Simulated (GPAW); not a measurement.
# Cost against accuracy in the optics of BaTiO3

Aim: to see which settings the spectrum of BaTiO3 depends on, and what each costs.

Method: DFT, PBE, plane-wave PAW (GPAW data sets), scalar-relativistic, RPA, optical limit, in GPAW 26.7.0.

This is a report of a sequence of runs, with most program output left out.

**1. Set-up**

The structure is tetragonal, space group P4/mmm (No. 123). Conventional cell: a = 4.000 Å, b = 4.000 Å, c = 4.018 Å, α = 90.00°, β = 90.00°, γ = 90.00°. Nearest to Ba lie 12 O at 2.83 Å. Nearest to Ti lie 6 O at 2.00 to 2.01 Å. O has 2 Ti at 2.00 Å and 4 Ba at 2.83 Å nearest. Nearest to O lie 2 Ti at 2.01 Å and 4 Ba at 2.83 Å. Farther neighbours and most contacts between anions are not listed.

As a file:

```cif
data_structure
_symmetry_space_group_name_H-M 'P4/mmm'
_symmetry_Int_Tables_number 123
_cell_length_a 3.9998
_cell_length_b 3.9998
_cell_length_c 4.0180
_cell_angle_alpha 90.000
_cell_angle_beta 90.000
_cell_angle_gamma 90.000
_cell_volume 64.28
loop_
_atom_site_label
_atom_site_type_symbol
_atom_site_symmetry_multiplicity
_atom_site_Wyckoff_symbol
_atom_site_fract_x
_atom_site_fract_y
_atom_site_fract_z
_atom_site_occupancy
Ba1 Ba 1 a 0.00000 0.00000 0.00000 1
Ti1 Ti 1 d 0.50000 0.50000 0.50000 1
O1 O 2 e 0.00000 0.50000 0.50000 1
O2 O 1 c 0.50000 0.50000 0.00000 1
```

**2. Bands for the response**

The response needs many more empty bands than the density does.

This step: DFT, PBE, plane-wave PAW (GPAW data sets), scalar-relativistic, bands at fixed density (GPAW 26.7.0).

nscf.py reads:

```python
from ase.dft.bandgap import bandgap
from gpaw import GPAW, FermiDirac

calc = GPAW('gs.gpw').fixed_density(kpts={'size': (8, 8, 8), 'gamma': True}, nbands=74, convergence={'bands': 68},
                                    occupations=FermiDirac(0.001), txt='nscf.txt')
print('gap (eV)', bandgap(calc, output=None)[0])
print('direct gap (eV)', bandgap(calc, direct=True, output=None)[0])
print('top band over the Fermi level (eV)', min(calc.get_eigenvalues(kpt=k)[67] for k in range(len(calc.get_ibz_k_points()))) - calc.get_fermi_level())
calc.write('full.gpw', mode='all')
```

Started as:

```console
> OMP_NUM_THREADS=1 python nscf.py
```

The job ended after 4.4 min (1 thread of Arm Neoverse V2, shared host; peak memory 0.34 GiB).

Read-outs, printed or worked out from the files:

- gap on the k-mesh: 1.771 eV
- direct gap on the mesh: 1.912 eV

**3. Dielectric function, RPA**

Local fields let the induced charge screen the field inside the cell, which as a rule lowers ε, most along directions where the density is uneven.

This step: DFT, PBE, plane-wave PAW (GPAW data sets), scalar-relativistic, RPA, optical limit (GPAW 26.7.0).

df.py reads:

```python
from gpaw.response.df import DielectricFunction

df = DielectricFunction('full.gpw', frequencies={'type': 'nonlinear', 'domega0': 0.03, 'omega2': 8},
                        ecut=50,
                        eta=0.15,
                        nbands=68,
                        txt='df.txt')
for direction in ['x', 'z']:
    df.get_dielectric_function(xc='RPA', direction=direction, filename=f'df_{direction}.csv')
```

Started as:

```console
> OMP_NUM_THREADS=1 python df.py
```

Run time: 32 s. Hardware: 1 thread; peak memory 0.37 GiB.

Read-outs, printed or worked out from the files:

* electronic dielectric constant ε∞, mean over x, y and z (by symmetry where fewer were run): 6.130
* main peak of Im epsilon, first axis: 4.011 eV

Values under the direct gap are tails of Lorentzian lines. The Im ε by photon energy; read off at these points:

```tsv
photon energy (eV)	E ∥ x	E ∥ z
0.000	0	0
0.250	0.0179	0.0179
0.500	0.0371	0.0370
0.750	0.0592	0.0592
1.000	0.0870	0.0870
1.250	0.126	0.126
1.500	0.191	0.191
1.750	0.348	0.353
2.000	0.757	0.762
2.250	1.08	1.08
2.500	1.83	1.82
2.750	2.61	2.63
3.000	3.34	3.33
3.250	4.66	4.66
3.343	5.09	5.06
3.500	4.51	4.49
3.750	5.80	5.77
4.000	7.32	7.14
4.250	6.96	6.92
4.500	5.61	5.56
4.750	4.10	4.15
5.000	3.86	3.93
5.250	2.97	2.97
5.500	2.72	2.73
5.750	3.00	3.08
6.000	3.04	3.03
6.250	3.07	3.06
6.500	3.14	3.10
6.750	4.36	4.43
7.000	4.38	4.51
7.153	4.66	4.73
7.210	4.69	4.67
7.250	4.65	4.60
7.500	3.97	3.85
7.750	3.93	3.80
8.000	3.47	3.38
8.250	4.23	4.20
8.392	4.62	4.54
8.500	4.52	4.44
8.750	4.46	4.43
9.000	4.56	4.55
9.250	4.07	4.01
9.500	3.70	3.73
9.750	3.87	3.86
10.000	3.75	3.71
10.250	3.37	3.32
10.500	3.72	3.77
10.750	2.77	2.77
11.000	2.52	2.50
11.250	2.58	2.60
11.500	2.27	2.31
11.750	2.16	2.14
12.000	1.75	1.76
12.250	1.45	1.48
12.500	1.25	1.27
12.750	1.01	1.03
13.000	0.880	0.892
13.250	0.834	0.841
13.500	0.716	0.736
13.750	0.719	0.744
```

**4. Scissors of 0.4 eV**

The gap is opened by hand; the transitions move up and the static response falls.

df.py, as its differences from that of step 3:

```diff
@@ -6,2 +6,3 @@
                         nbands=68,
+                        eshift=0.4,
                         txt='df.txt')
```

Started as:

```console
> OMP_NUM_THREADS=1 python df.py
```

Wall time 32 s (1 thread); peak memory 0.37 GiB.

Numbers from this step:

- electronic dielectric constant ε∞, mean over x, y and z (by symmetry where fewer were run): 5.783
- main peak of Im epsilon, first axis: 4.412 eV

The runs together, line E ∥ x. Im ε, E ∥ x against photon energy; read off at these points:

```tsv
photon energy (eV)	base run	scissors of 0.4 eV
0.00	0	0
0.50	0.0371	0.0266
1.00	0.0870	0.0594
1.50	0.191	0.111
2.00	0.757	0.242
2.50	1.83	0.861
3.00	3.34	2.24
3.34	5.08	3.05
3.50	4.51	3.75
4.00	7.32	4.55
4.42	6.12	7.33
4.50	5.61	7.25
5.00	3.86	4.92
5.50	2.72	3.62
6.00	3.04	2.66
6.50	3.14	3.01
7.00	4.38	3.57
7.21	4.69	4.47
7.50	3.97	4.57
7.61	3.84	4.69
8.00	3.47	3.85
8.39	4.62	3.48
8.50	4.52	3.55
9.00	4.56	4.50
9.50	3.70	4.53
10.00	3.75	3.78
10.50	3.72	3.51
11.00	2.52	3.29
11.50	2.27	2.55
12.00	1.75	2.25
12.50	1.25	1.62
13.00	0.880	1.15
13.50	0.716	0.857
```

ε∞ goes from 6.13 to 5.78 and the main peak goes from 4.01 to 4.41 eV, at about the same cost with the bands' step included (this step alone took 32 s, against 32 s).

**5. Scissors of 0.8 eV**

A scissors shift moves all empty bands up rigidly, as a cheap stand-in for the quasiparticle correction.

df.py, as its differences from that of step 4:

```diff
@@ -6,3 +6,3 @@
                         nbands=68,
-                        eshift=0.4,
+                        eshift=0.8,
                         txt='df.txt')
```

Started as:

```console
> OMP_NUM_THREADS=1 python df.py
```

The job ended after 32 s (1 thread; peak memory 0.37 GiB).

Read-outs, printed or worked out from the files:

- electronic dielectric constant ε∞, mean over x, y and z (by symmetry where fewer were run): 5.491
- main peak of Im epsilon, first axis: 4.810 eV

The runs together, line E ∥ x. The Im ε, E ∥ x by photon energy; read off at these points:

```tsv
photon energy (eV)	base run	scissors of 0.8 eV
0.000	0	0
0.250	0.0179	0.00982
0.500	0.0371	0.0200
0.750	0.0592	0.0311
1.000	0.0870	0.0435
1.250	0.126	0.0581
1.500	0.191	0.0761
1.750	0.348	0.0998
2.000	0.757	0.134
2.250	1.08	0.189
2.500	1.83	0.314
2.750	2.61	0.685
3.000	3.34	0.975
3.250	4.66	1.62
3.343	5.09	2.03
3.500	4.51	2.53
3.750	5.80	3.11
4.000	7.32	4.29
4.250	6.96	4.73
4.500	5.61	5.29
4.750	4.10	7.26
4.793	4.03	7.34
5.000	3.86	7.10
5.250	2.97	5.96
5.500	2.72	4.30
5.750	3.00	3.91
6.000	3.04	3.16
6.250	3.07	2.78
6.500	3.14	2.84
6.750	4.36	3.10
7.000	4.38	3.06
7.210	4.69	3.07
7.250	4.65	3.08
7.500	3.97	4.18
7.750	3.93	4.38
8.000	3.47	4.68
8.250	4.23	4.13
8.392	4.62	3.84
8.500	4.52	3.92
8.750	4.46	3.53
9.000	4.56	3.96
9.250	4.07	4.57
9.500	3.70	4.46
9.750	3.87	4.53
10.000	3.75	4.27
10.250	3.37	3.66
10.500	3.72	3.84
10.750	2.77	3.84
11.000	2.52	3.37
11.250	2.58	3.81
11.500	2.27	2.91
11.750	2.16	2.53
12.000	1.75	2.58
12.250	1.45	2.33
12.500	1.25	2.23
12.750	1.01	1.81
13.000	0.880	1.50
13.250	0.834	1.30
13.500	0.716	1.05
13.750	0.719	0.907
```

ε∞ goes from 6.13 to 5.49 and the main peak goes from 4.01 to 4.81 eV, at about the same cost with the bands' step included (this step alone took 32 s, against 32 s).

**6. Scissors of 1.2 eV**

df.py, as its differences from that of step 5:

```diff
@@ -6,3 +6,3 @@
                         nbands=68,
-                        eshift=0.8,
+                        eshift=1.2,
                         txt='df.txt')
```

Started as:

```console
> OMP_NUM_THREADS=1 python df.py
```

The job ended after 32 s (1 thread; peak memory 0.37 GiB).

Numbers from this step:

```
electronic dielectric constant ε∞, mean over x, y and z (by symmetry where fewer were run) : 5.240
main peak of Im epsilon, first axis                                                        : 5.213 eV
```

The runs together, line E ∥ x. Im ε, E ∥ x against photon energy; read off at these points:

```tsv
photon energy (eV)	base run	scissors of 1.2 eV
0.00	0	0
0.50	0.0371	0.0156
1.00	0.0870	0.0332
1.50	0.191	0.0560
2.00	0.757	0.0904
2.50	1.83	0.157
3.00	3.34	0.430
3.34	5.08	0.895
3.50	4.51	1.23
4.00	7.32	2.70
4.50	5.61	4.97
5.00	3.86	6.31
5.22	3.06	7.35
5.50	2.72	6.78
6.00	3.04	4.05
6.50	3.14	2.87
7.00	4.38	3.13
7.21	4.69	3.03
7.50	3.97	3.09
8.00	3.47	4.45
8.39	4.62	4.68
8.50	4.52	4.57
9.00	4.56	3.89
9.50	3.70	4.45
10.00	3.75	4.47
10.50	3.72	3.89
11.00	2.52	3.89
11.50	2.27	3.46
12.00	1.75	2.67
12.50	1.25	2.55
13.00	0.880	2.07
13.50	0.716	1.42
```

ε∞ goes from 6.13 to 5.24 and the main peak goes from 4.01 to 5.21 eV, at about the same cost with the bands' step included (this step alone took 32 s, against 32 s).

**7. Scissors of 1.6 eV**

df.py, as its differences from that of step 6:

```diff
@@ -6,3 +6,3 @@
                         nbands=68,
-                        eshift=1.2,
+                        eshift=1.6,
                         txt='df.txt')
```

Started as:

```console
> OMP_NUM_THREADS=1 python df.py
```

It took 32 s on 1 thread; peak memory 0.37 GiB.

Read-outs, printed or worked out from the files:

| Item | Value |
| --- | --- |
| electronic dielectric constant ε∞, mean over x, y and z (by symmetry where fewer were run) | 5.021 |
| main peak of Im epsilon, first axis | 5.614 eV |

The runs together, line E ∥ x. Im ε, E ∥ x against photon energy; read off at these points:

```tsv
photon energy (eV)	base run	scissors of 1.6 eV
0.00	0	0
0.50	0.0371	0.0124
1.00	0.0870	0.0262
1.50	0.191	0.0431
2.00	0.757	0.0665
2.50	1.83	0.104
3.00	3.34	0.183
3.34	5.08	0.358
3.50	4.51	0.603
4.00	7.32	1.47
4.50	5.61	2.92
5.00	3.86	4.96
5.50	2.72	7.05
5.61	2.65	7.35
6.00	3.04	6.27
6.50	3.14	3.96
7.00	4.38	2.81
7.21	4.69	2.67
7.50	3.97	3.17
8.00	3.47	3.07
8.39	4.62	4.45
8.50	4.52	4.41
8.83	4.47	4.69
9.00	4.56	4.29
9.50	3.70	3.64
10.00	3.75	4.59
10.50	3.72	4.50
11.00	2.52	3.68
11.50	2.27	3.89
12.00	1.75	3.76
12.50	1.25	2.55
13.00	0.880	2.41
13.50	0.716	1.89
```

ε∞ goes from 6.13 to 5.02 and the main peak goes from 4.01 to 5.61 eV, at about the same cost with the bands' step included (this step alone took 32 s, against 32 s).

The most distinct maxima of the Im ε, E ∥ x (base run) lie at 4.02, 7.21 and 8.39 eV, the highest at 4.02 eV. 

**8. Scissors of 2 eV**

df.py, as its differences from that of step 7:

```diff
@@ -6,3 +6,3 @@
                         nbands=68,
-                        eshift=1.6,
+                        eshift=2.0,
                         txt='df.txt')
```

Started as:

```console
> OMP_NUM_THREADS=1 python df.py
```

Elapsed: 32 s, on 1 thread; peak memory 0.37 GiB.

Numbers from this step:

```
electronic dielectric constant ε∞, mean over x, y and z (by symmetry where fewer were run) : 4.827
main peak of Im epsilon, first axis                                                        : 6.015 eV
```

The runs together, line E ∥ x. The Im ε, E ∥ x by photon energy; read off at these points:

```tsv
photon energy (eV)	base run	scissors of 2 eV
0.000	0	0
0.250	0.0179	0.00502
0.500	0.0371	0.0101
0.750	0.0592	0.0155
1.000	0.0870	0.0212
1.250	0.126	0.0274
1.500	0.191	0.0343
1.750	0.348	0.0421
2.000	0.757	0.0513
2.250	1.08	0.0623
2.500	1.83	0.0759
2.750	2.61	0.0936
3.000	3.34	0.118
3.250	4.66	0.154
3.343	5.09	0.172
3.500	4.51	0.216
3.750	5.80	0.373
4.000	7.32	0.778
4.250	6.96	1.10
4.500	5.61	1.85
4.750	4.10	2.63
5.000	3.86	3.36
5.250	2.97	4.67
5.500	2.72	4.55
5.750	3.00	5.83
6.000	3.04	7.35
6.250	3.07	6.98
6.500	3.14	5.64
6.750	4.36	4.14
7.000	4.38	3.89
7.210	4.69	3.12
7.250	4.65	2.99
7.500	3.97	2.74
7.750	3.93	3.00
8.000	3.47	3.05
8.250	4.23	3.09
8.392	4.62	3.06
8.500	4.52	3.16
8.750	4.46	4.36
9.000	4.56	4.40
9.218	4.21	4.69
9.250	4.07	4.65
9.500	3.70	3.99
9.750	3.87	3.95
10.000	3.75	3.48
10.250	3.37	4.22
10.500	3.72	4.52
10.750	2.77	4.47
11.000	2.52	4.55
11.250	2.58	4.08
11.500	2.27	3.70
11.750	2.16	3.87
12.000	1.75	3.75
12.250	1.45	3.37
12.500	1.25	3.75
12.750	1.01	2.77
13.000	0.880	2.53
13.250	0.834	2.59
13.500	0.716	2.29
13.750	0.719	2.16
```

ε∞ goes from 6.13 to 4.83 and the main peak goes from 4.01 to 6.01 eV, at about the same cost with the bands' step included (this step alone took 32 s, against 32 s).

The most distinct maxima of the Im ε, E ∥ x (base run) lie at 4.02, 7.21 and 8.39 eV, the highest at 4.02 eV. 

**9. Cost and result**

Times include the step that made the bands; memory is that of the last step alone.

Times are for 1 thread of Arm Neoverse V2, shared host. The series side by side:

```tsv
no.	run	electronic dielectric constant ε∞, mean over x, y and z (by symmetry where fewer were run)	main peak of Im epsilon, first axis (eV)	time	memory (GiB)
1	dielectric function, RPA	6.130	4.011	4.9 min	0.37
2	scissors of 0.4 eV	5.783	4.412	4.9 min	0.37
3	scissors of 0.8 eV	5.491	4.810	4.9 min	0.37
4	scissors of 1.2 eV	5.240	5.213	4.9 min	0.37
5	scissors of 1.6 eV	5.021	5.614	4.9 min	0.37
6	scissors of 2 eV	4.827	6.015	4.9 min	0.37
```

**10. Outcome**

```yaml
electronic_dielectric_constant_eps_infinity_mean_over_x_y_and_z_by_symmetry_where_fewer_were_run_rpa: 6.13
main_peak_of_im_epsilon_first_axis: 4.01 eV
```

What this shows: ε∞ moves most in “scissors of 2 eV” (-21 %), “scissors of 1.6 eV” (-18 %) and “scissors of 1.2 eV” (-15 %). On the mesh the gap is 1.77 eV and the least direct gap 1.91 eV, so on this mesh the band edges lie at different points. Across the runs of step 9 the electronic dielectric constant ε∞, mean over x, y and z (by symmetry where fewer were run) runs from 4.83 (scissors of 2 eV) to 6.13 (dielectric function, RPA). Excitons and phonon-assisted transitions are missing; PBE gaps are as a rule too small, which pulls the onset down and ε∞ up. Spin-orbit coupling is left out although heavy atoms are present. The sum runs over mesh points, so small or evenly spaced maxima can still be ripples of the mesh. In this version of GPAW the matrix elements of the optical limit are incomplete, which can lower ε − 1 by up to a tenth where first-row anions or d states rule, and shift it by more in d metals.

[Machine, clock and banner lines and Python warnings are left out of the logs.]

[Logs are printed without paths, hosts, clocks, repeated set-up lines and the standing remarks that a program may print on its own settings, such as how far it seeks lower states.]

[Hosts, paths, dates, database ids (printed as entryN), source tags and the programs' standing remarks are cut or masked in the printed files.]
